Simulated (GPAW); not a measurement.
# Cost against accuracy in the optics of CsSnBr3

Settings are changed, step by step, from a base run on CsSnBr3.

Method: DFT, PBE, plane-wave PAW (GPAW data sets), scalar-relativistic, RPA, optical limit, in GPAW 26.7.0.

Report form: the programs' logs are mostly left out.

### Step 1. Set-up

It takes space group Pm-3m (No. 221, cubic). Conventional cell: a = 5.839 Å, b = 5.839 Å, c = 5.839 Å, α = 90.00°, β = 90.00°, γ = 90.00°. Nearest to Cs lie 12 Br at 4.13 Å. Nearest to Sn lie 6 Br at 2.92 Å. Nearest to Br lie 2 Sn at 2.92 Å and 4 Cs at 4.13 Å. Farther neighbours and most contacts between anions are not listed.

### Step 2. Ground state

First the ground state: is it a metal or has it a gap?

This step: DFT, PBE, plane-wave PAW (GPAW data sets), scalar-relativistic, ground state (GPAW 26.7.0).

File gs.py:

```python
from ase import Atoms
from ase.dft.bandgap import bandgap
from gpaw import GPAW, PW, FermiDirac

atoms = Atoms(['Cs', 'Sn', 'Br', 'Br', 'Br'],
              cell=[[5.839005610000, 0.000000000000, 0.000000000000],
                    [0.000000000000, 5.839005610000, 0.000000000000],
                    [0.000000000000, 0.000000000000, 5.839005610000]],
              scaled_positions=[[0.000000000000, 0.000000000000, 0.000000000000],
                                [0.500000000000, 0.500000000000, 0.500000000000],
                                [0.000000000000, 0.500000000000, 0.500000000000],
                                [0.500000000000, 0.500000000000, 0.000000000000],
                                [0.500000000000, 0.000000000000, 0.500000000000]],
              pbc=[True, True, True])
atoms.calc = GPAW(mode=PW(500), xc='PBE', kpts={'size': (4, 4, 4), 'gamma': True},
                  occupations=FermiDirac(0.05), maxiter=150, txt='gs.txt')
print('energy (eV)', atoms.get_potential_energy())
print('Fermi level (eV)', atoms.calc.get_fermi_level())
print('valence electrons', atoms.calc.get_number_of_electrons())
print('gap (eV)', bandgap(atoms.calc, output=None)[0])
print('direct gap (eV)', bandgap(atoms.calc, direct=True, output=None)[0])
atoms.calc.write('gs.gpw')
```

Command:

```sh
$ OMP_NUM_THREADS=1 python gs.py
```

The job ended after 15 s (1 thread of Arm Neoverse V2, shared host; peak memory 0.21 GiB).

Read-outs, printed or worked out from the files:

- energy: -15.88 eV
- Fermi energy: 3.573 eV
- gap on the k-mesh: 0.4811 eV
- direct gap on the mesh: 0.4811 eV
- electrons: 44

There is a gap, 0.48 eV on this mesh (points off the mesh can give less), so no carriers' term is needed.

### Step 3. Bands for the response

At the fixed density, many empty bands are solved on the mesh of the response, since the spectrum sums over them.

This step: DFT, PBE, plane-wave PAW (GPAW data sets), scalar-relativistic, bands at fixed density (GPAW 26.7.0).

File nscf.py:

```python
from ase.dft.bandgap import bandgap
from gpaw import GPAW, FermiDirac

calc = GPAW('gs.gpw').fixed_density(kpts={'size': (5, 5, 5), 'gamma': True}, nbands=166, convergence={'bands': 160},
                                    occupations=FermiDirac(0.001), txt='nscf.txt')
print('gap (eV)', bandgap(calc, output=None)[0])
print('direct gap (eV)', bandgap(calc, direct=True, output=None)[0])
print('top band over the Fermi level (eV)', min(calc.get_eigenvalues(kpt=k)[159] for k in range(len(calc.get_ibz_k_points()))) - calc.get_fermi_level())
calc.write('full.gpw', mode='all')
```

Command:

```sh
$ OMP_NUM_THREADS=1 python nscf.py
```

Wall time 10 min (1 thread); peak memory 0.37 GiB.

This step gave:

```
gap on the k-mesh      : 1.861 eV
direct gap on the mesh : 1.861 eV
```

### Step 4. Dielectric function, RPA

Local fields let the induced charge screen the field inside the cell, which as a rule lowers ε, most along directions where the density is uneven.

This step: DFT, PBE, plane-wave PAW (GPAW data sets), scalar-relativistic, RPA, optical limit (GPAW 26.7.0).

File df.py:

```python
from gpaw.response.df import DielectricFunction

df = DielectricFunction('full.gpw', frequencies={'type': 'nonlinear', 'domega0': 0.03, 'omega2': 8},
                        ecut=50,
                        eta=0.15,
                        nbands=160,
                        txt='df.txt')
for direction in ['x']:
    df.get_dielectric_function(xc='RPA', direction=direction, filename=f'df_{direction}.csv')
```

Command:

```sh
$ OMP_NUM_THREADS=1 python df.py
```

Run time: 33 s. Hardware: 1 thread; peak memory 0.94 GiB.

Numbers from this step:

- electronic dielectric constant ε∞, mean over x, y and z (by symmetry where fewer were run): 4.467
- main peak of Im epsilon, first axis: 3.766 eV

The Im ε, E ∥ x has structure finer than the step of the table below, so its rows give means over 0.5 eV, whole bins alone (the curve runs from 0 to 14.0 eV). Peaks (eV: height): 1.88: 1.99, 2.82: 4.79, 3.76: 5.45, 5.97: 2.35, 7.32: 2.79, 9.89: 2.18.

Values under the direct gap are tails of Lorentzian lines. The Im ε, E ∥ x by photon energy; means over each step:

photon energy (eV), Im ε, E ∥ x and a bar:
```
      0.5       0.04 
      1.0       0.12 #
      1.5       0.50 ###
      2.0       1.38 ##########
      2.5       2.76 ####################
      3.0       3.46 #########################
      3.5       4.09 ##############################
      4.0       3.89 #############################
      4.5       2.59 ###################
      5.0       2.31 #################
      5.5       1.57 ###########
      6.0       2.12 ###############
      6.5       1.49 ###########
      7.0       1.97 ##############
      7.5       2.50 ##################
      8.0       1.92 ##############
      8.5       1.71 ############
      9.0       1.42 ##########
      9.5       1.49 ###########
     10.0       2.03 ###############
     10.5       1.49 ###########
     11.0       1.22 #########
     11.5       1.25 #########
     12.0       1.22 #########
     12.5       1.14 ########
     13.0       1.11 ########
     13.5       1.15 ########
```

### Step 5. Scissors of 0.4 eV

The gap is opened by hand; the transitions move up and the static response falls.

df.py: that of step 4 with these lines changed.

```diff
@@ -6,2 +6,3 @@
                         nbands=160,
+                        eshift=0.4,
                         txt='df.txt')
```

Command:

```sh
$ OMP_NUM_THREADS=1 python df.py
```

Elapsed: 34 s, on 1 thread; peak memory 0.94 GiB.

This step gave:

* electronic dielectric constant ε∞, mean over x, y and z (by symmetry where fewer were run): 4.177
* main peak of Im epsilon, first axis: 4.165 eV

The Im ε has structure finer than the step of the table below, so its rows give means over 0.5 eV, whole bins alone (the curve runs from 0 to 14.0 eV). Peaks (eV: height): base run 1.88: 1.99, 2.82: 4.79, 3.76: 5.45, 5.97: 2.35, 7.32: 2.79, 9.89: 2.18; scissors of 0.4 eV 2.28: 1.99, 3.22: 4.82, 4.16: 5.46, 6.39: 2.35, 7.73: 2.79, 10.31: 2.19.

The runs together. Im ε against photon energy; means over each step:

| photon energy (eV) | base run | scissors of 0.4 eV |
| --- | --- | --- |
| 0.5 | 0.0444 | 0.0287 |
| 1.0 | 0.121 | 0.0691 |
| 1.5 | 0.498 | 0.159 |
| 2.0 | 1.38 | 0.790 |
| 2.5 | 2.76 | 1.29 |
| 3.0 | 3.46 | 3.49 |
| 3.5 | 4.09 | 3.02 |
| 4.0 | 3.89 | 4.66 |
| 4.5 | 2.59 | 3.31 |
| 5.0 | 2.31 | 2.66 |
| 5.5 | 1.57 | 2.12 |
| 6.0 | 2.12 | 1.66 |
| 6.5 | 1.49 | 2.04 |
| 7.0 | 1.97 | 1.46 |
| 7.5 | 2.50 | 2.23 |
| 8.0 | 1.92 | 2.36 |
| 8.5 | 1.71 | 1.93 |
| 9.0 | 1.42 | 1.57 |
| 9.5 | 1.49 | 1.45 |
| 10.0 | 2.03 | 1.63 |
| 10.5 | 1.49 | 1.93 |
| 11.0 | 1.22 | 1.47 |
| 11.5 | 1.25 | 1.16 |
| 12.0 | 1.22 | 1.32 |
| 12.5 | 1.14 | 1.17 |
| 13.0 | 1.11 | 1.15 |
| 13.5 | 1.15 | 1.12 |

ε∞ goes from 4.47 to 4.18 and the main peak goes from 3.77 to 4.16 eV, at about the same cost with the bands' step included (this step alone took 34 s, against 33 s).

### Step 6. Scissors of 0.8 eV

A scissors shift moves all empty bands up rigidly, as a cheap stand-in for the quasiparticle correction.

df.py: that of step 5 with these lines changed.

```diff
@@ -6,3 +6,3 @@
                         nbands=160,
-                        eshift=0.4,
+                        eshift=0.8,
                         txt='df.txt')
```

Command:

```sh
$ OMP_NUM_THREADS=1 python df.py
```

Run time: 34 s. Hardware: 1 thread; peak memory 0.94 GiB.

Numbers from this step:

| Property | Result |
| --- | --- |
| electronic dielectric constant ε∞, mean over x, y and z (by symmetry where fewer were run) | 3.943 |
| main peak of Im epsilon, first axis | 4.566 eV |

The Im ε has structure finer than the step of the table below, so its rows give means over 0.5 eV, whole bins alone (the curve runs from 0 to 14.0 eV). Peaks (eV: height): base run 1.88: 1.99, 2.82: 4.79, 3.76: 5.45, 5.97: 2.35, 7.32: 2.79, 9.89: 2.18; scissors of 0.8 eV 2.66: 2.02, 3.64: 4.82, 4.56: 5.49, 6.76: 2.36, 8.09: 2.79, 10.74: 2.18.

The runs together. Im ε against photon energy; means over each step:

| photon energy (eV) | base run | scissors of 0.8 eV |
| --- | --- | --- |
| 0.5 | 0.0444 | 0.0201 |
| 1.0 | 0.121 | 0.0457 |
| 1.5 | 0.498 | 0.0883 |
| 2.0 | 1.38 | 0.202 |
| 2.5 | 2.76 | 1.12 |
| 3.0 | 3.46 | 1.25 |
| 3.5 | 4.09 | 4.03 |
| 4.0 | 3.89 | 2.85 |
| 4.5 | 2.59 | 4.87 |
| 5.0 | 2.31 | 2.92 |
| 5.5 | 1.57 | 2.68 |
| 6.0 | 2.12 | 1.91 |
| 6.5 | 1.49 | 1.83 |
| 7.0 | 1.97 | 1.89 |
| 7.5 | 2.50 | 1.49 |
| 8.0 | 1.92 | 2.44 |
| 8.5 | 1.71 | 2.21 |
| 9.0 | 1.42 | 1.94 |
| 9.5 | 1.49 | 1.45 |
| 10.0 | 2.03 | 1.45 |
| 10.5 | 1.49 | 1.81 |
| 11.0 | 1.22 | 1.78 |
| 11.5 | 1.25 | 1.45 |
| 12.0 | 1.22 | 1.12 |
| 12.5 | 1.14 | 1.36 |
| 13.0 | 1.11 | 1.15 |
| 13.5 | 1.15 | 1.14 |

ε∞ goes from 4.47 to 3.94 and the main peak goes from 3.77 to 4.57 eV, at about the same cost with the bands' step included (this step alone took 34 s, against 33 s).

### Step 7. Scissors of 1.2 eV

df.py: that of step 6 with these lines changed.

```diff
@@ -6,3 +6,3 @@
                         nbands=160,
-                        eshift=0.8,
+                        eshift=1.2,
                         txt='df.txt')
```

Command:

```sh
$ OMP_NUM_THREADS=1 python df.py
```

Wall time 34 s (1 thread); peak memory 0.94 GiB.

This step gave:

* electronic dielectric constant ε∞, mean over x, y and z (by symmetry where fewer were run): 3.749
* main peak of Im epsilon, first axis: 4.966 eV

The Im ε has structure finer than the step of the table below, so its rows give means over 0.25 eV, whole bins alone (the curve runs from 0 to 14.0 eV). Peaks (eV: height): base run 1.876: 1.99, 2.819: 4.79, 3.764: 5.45, 5.969: 2.35, 7.323: 2.79, 9.888: 2.18; scissors of 1.2 eV 3.058: 2.00, 4.024: 4.84, 4.981: 5.42, 7.153: 2.36, 8.516: 2.81, 11.103: 2.21.

The runs together. Im ε against photon energy; means over each step:

| photon energy (eV) | base run | scissors of 1.2 eV |
| --- | --- | --- |
| 0.25 | 0.0205 | 0.00722 |
| 0.50 | 0.0436 | 0.0147 |
| 0.75 | 0.0731 | 0.0230 |
| 1.00 | 0.117 | 0.0324 |
| 1.25 | 0.197 | 0.0436 |
| 1.50 | 0.413 | 0.0577 |
| 1.75 | 1.32 | 0.0766 |
| 2.00 | 1.43 | 0.104 |
| 2.25 | 1.08 | 0.150 |
| 2.50 | 2.74 | 0.241 |
| 2.75 | 4.52 | 0.526 |
| 3.00 | 3.46 | 1.57 |
| 3.25 | 2.37 | 1.26 |
| 3.50 | 4.40 | 1.24 |
| 3.75 | 5.07 | 3.29 |
| 4.00 | 3.85 | 4.58 |
| 4.25 | 2.52 | 3.12 |
| 4.50 | 2.67 | 2.63 |
| 4.75 | 2.66 | 4.74 |
| 5.00 | 2.37 | 5.00 |
| 5.25 | 1.76 | 3.61 |
| 5.50 | 1.45 | 2.42 |
| 5.75 | 1.94 | 2.75 |
| 6.00 | 2.27 | 2.63 |
| 6.25 | 1.75 | 2.28 |
| 6.50 | 1.45 | 1.65 |
| 6.75 | 1.46 | 1.50 |
| 7.00 | 1.93 | 2.08 |
| 7.25 | 2.64 | 2.21 |
| 7.50 | 2.52 | 1.67 |
| 7.75 | 2.11 | 1.44 |
| 8.00 | 1.87 | 1.52 |
| 8.25 | 1.98 | 2.08 |
| 8.50 | 1.73 | 2.71 |
| 8.75 | 1.33 | 2.45 |
| 9.00 | 1.44 | 2.06 |
| 9.25 | 1.45 | 1.89 |
| 9.50 | 1.40 | 2.00 |
| 9.75 | 1.94 | 1.63 |
| 10.00 | 2.10 | 1.33 |
| 10.25 | 1.66 | 1.49 |
| 10.50 | 1.47 | 1.42 |
| 10.75 | 1.44 | 1.48 |
| 11.00 | 1.21 | 2.06 |
| 11.25 | 1.07 | 2.07 |
| 11.50 | 1.24 | 1.59 |
| 11.75 | 1.42 | 1.50 |
| 12.00 | 1.20 | 1.42 |
| 12.25 | 1.12 | 1.18 |
| 12.50 | 1.15 | 1.09 |
| 12.75 | 1.12 | 1.31 |
| 13.00 | 1.11 | 1.40 |
| 13.25 | 1.12 | 1.17 |
| 13.50 | 1.14 | 1.15 |
| 13.75 | 1.16 | 1.16 |

ε∞ goes from 4.47 to 3.75 and the main peak goes from 3.77 to 4.97 eV, at about the same cost with the bands' step included (this step alone took 34 s, against 33 s).

### Step 8. Scissors of 1.6 eV

df.py: that of step 7 with these lines changed.

```diff
@@ -6,3 +6,3 @@
                         nbands=160,
-                        eshift=1.2,
+                        eshift=1.6,
                         txt='df.txt')
```

Command:

```sh
$ OMP_NUM_THREADS=1 python df.py
```

Wall time 34 s (1 thread); peak memory 0.94 GiB.

Numbers from this step:

| Item | Value |
| --- | --- |
| electronic dielectric constant ε∞, mean over x, y and z (by symmetry where fewer were run) | 3.584 |
| main peak of Im epsilon, first axis | 5.366 eV |

The Im ε has structure finer than the step of the table below, so its rows give means over 0.5 eV, whole bins alone (the curve runs from 0 to 14.0 eV). Peaks (eV: height): base run 1.88: 1.99, 2.82: 4.79, 3.76: 5.45, 5.97: 2.35, 7.32: 2.79, 9.89: 2.18; scissors of 1.6 eV 3.47: 2.02, 4.42: 4.85, 5.37: 5.49, 7.55: 2.37, 8.89: 2.80, 11.48: 2.20.

The runs together. The Im ε by photon energy; means over each step:

| photon energy (eV) | base run | scissors of 1.6 eV |
| --- | --- | --- |
| 0.5 | 0.0444 | 0.0114 |
| 1.0 | 0.121 | 0.0244 |
| 1.5 | 0.498 | 0.0418 |
| 2.0 | 1.38 | 0.0693 |
| 2.5 | 2.76 | 0.126 |
| 3.0 | 3.46 | 0.356 |
| 3.5 | 4.09 | 1.42 |
| 4.0 | 3.89 | 2.10 |
| 4.5 | 2.59 | 3.96 |
| 5.0 | 2.31 | 3.55 |
| 5.5 | 1.57 | 4.42 |
| 6.0 | 2.12 | 2.60 |
| 6.5 | 1.49 | 2.50 |
| 7.0 | 1.97 | 1.60 |
| 7.5 | 2.50 | 2.13 |
| 8.0 | 1.92 | 1.58 |
| 8.5 | 1.71 | 1.75 |
| 9.0 | 1.42 | 2.59 |
| 9.5 | 1.49 | 1.99 |
| 10.0 | 2.03 | 1.85 |
| 10.5 | 1.49 | 1.41 |
| 11.0 | 1.22 | 1.44 |
| 11.5 | 1.25 | 2.06 |
| 12.0 | 1.22 | 1.57 |
| 12.5 | 1.14 | 1.33 |
| 13.0 | 1.11 | 1.19 |
| 13.5 | 1.15 | 1.31 |

ε∞ goes from 4.47 to 3.58 and the main peak goes from 3.77 to 5.37 eV, at about the same cost with the bands' step included (this step alone took 34 s, against 33 s).

### Step 9. Scissors of 2 eV

df.py: that of step 8 with these lines changed.

```diff
@@ -6,3 +6,3 @@
                         nbands=160,
-                        eshift=1.6,
+                        eshift=2.0,
                         txt='df.txt')
```

Command:

```sh
$ OMP_NUM_THREADS=1 python df.py
```

Run time: 34 s. Hardware: 1 thread; peak memory 0.94 GiB.

Numbers from this step:

| Property | Result |
| --- | --- |
| electronic dielectric constant ε∞, mean over x, y and z (by symmetry where fewer were run) | 3.441 |
| main peak of Im epsilon, first axis | 5.765 eV |

The Im ε has structure finer than the step of the table below, so its rows give means over 0.5 eV, whole bins alone (the curve runs from 0 to 14.0 eV). Peaks (eV: height): base run 1.88: 1.99, 2.82: 4.79, 3.76: 5.45, 5.97: 2.35, 7.32: 2.79, 9.89: 2.18; scissors of 2 eV 3.89: 1.99, 4.84: 4.85, 5.77: 5.51, 7.97: 2.37, 9.28: 2.79, 11.87: 2.20.

The runs together. Im ε against photon energy; means over each step:

| photon energy (eV) | base run | scissors of 2 eV |
| --- | --- | --- |
| 0.5 | 0.0444 | 0.00894 |
| 1.0 | 0.121 | 0.0190 |
| 1.5 | 0.498 | 0.0316 |
| 2.0 | 1.38 | 0.0496 |
| 2.5 | 2.76 | 0.0800 |
| 3.0 | 3.46 | 0.148 |
| 3.5 | 4.09 | 0.524 |
| 4.0 | 3.89 | 1.41 |
| 4.5 | 2.59 | 2.79 |
| 5.0 | 2.31 | 3.53 |
| 5.5 | 1.57 | 4.15 |
| 6.0 | 2.12 | 3.94 |
| 6.5 | 1.49 | 2.61 |
| 7.0 | 1.97 | 2.34 |
| 7.5 | 2.50 | 1.59 |
| 8.0 | 1.92 | 2.14 |
| 8.5 | 1.71 | 1.50 |
| 9.0 | 1.42 | 1.99 |
| 9.5 | 1.49 | 2.52 |
| 10.0 | 2.03 | 1.95 |
| 10.5 | 1.49 | 1.73 |
| 11.0 | 1.22 | 1.44 |
| 11.5 | 1.25 | 1.52 |
| 12.0 | 1.22 | 2.05 |
| 12.5 | 1.14 | 1.52 |
| 13.0 | 1.11 | 1.25 |
| 13.5 | 1.15 | 1.27 |

ε∞ goes from 4.47 to 3.44 and the main peak goes from 3.77 to 5.77 eV, at about the same cost with the bands' step included (this step alone took 34 s, against 33 s).

### Step 10. Runs side by side

Times include the step that made the bands; memory is that of the last step alone.

Times are for 1 thread of Arm Neoverse V2, shared host. Results by setting:

| no. | run | electronic dielectric constant ε∞, mean over x, y and z (by symmetry where fewer were run) | main peak of Im epsilon, first axis (eV) | time | memory (GiB) |
| --- | --- | --- | --- | --- | --- |
| 1 | dielectric function, RPA | 4.467 | 3.766 | 11 min | 0.94 |
| 2 | scissors of 0.4 eV | 4.177 | 4.165 | 11 min | 0.94 |
| 3 | scissors of 0.8 eV | 3.943 | 4.566 | 11 min | 0.94 |
| 4 | scissors of 1.2 eV | 3.749 | 4.966 | 11 min | 0.94 |
| 5 | scissors of 1.6 eV | 3.584 | 5.366 | 11 min | 0.94 |
| 6 | scissors of 2 eV | 3.441 | 5.765 | 11 min | 0.94 |

### Step 11. Results

| Quantity | Value |
| --- | --- |
| electronic dielectric constant ε∞, mean over x, y and z (by symmetry where fewer were run) (RPA) | 4.47 |
| main peak of Im epsilon, first axis | 3.77 eV |

In words: ε∞ moves most in “scissors of 2 eV” (-23 %), “scissors of 1.6 eV” (-20 %) and “scissors of 1.2 eV” (-16 %). On the mesh the gap is 1.86 eV and the least direct gap 1.86 eV. Across the runs of step 10 the electronic dielectric constant ε∞, mean over x, y and z (by symmetry where fewer were run) runs from 3.44 (scissors of 2 eV) to 4.47 (dielectric function, RPA). Excitons and phonon-assisted transitions are missing; PBE gaps are as a rule too small, which pulls the onset down and ε∞ up. Spin-orbit coupling is left out although heavy atoms are present. The sum runs over mesh points, so small or evenly spaced maxima can still be ripples of the mesh.

[Machine, clock and banner lines and Python warnings are left out of the logs.]

[Logs are printed without paths, hosts, clocks, repeated set-up lines and the standing remarks that a program may print on its own settings, such as how far it seeks lower states.]

[Hosts, paths, dates, database ids (printed as entryN), source tags and the programs' standing remarks are cut or masked in the printed files.]
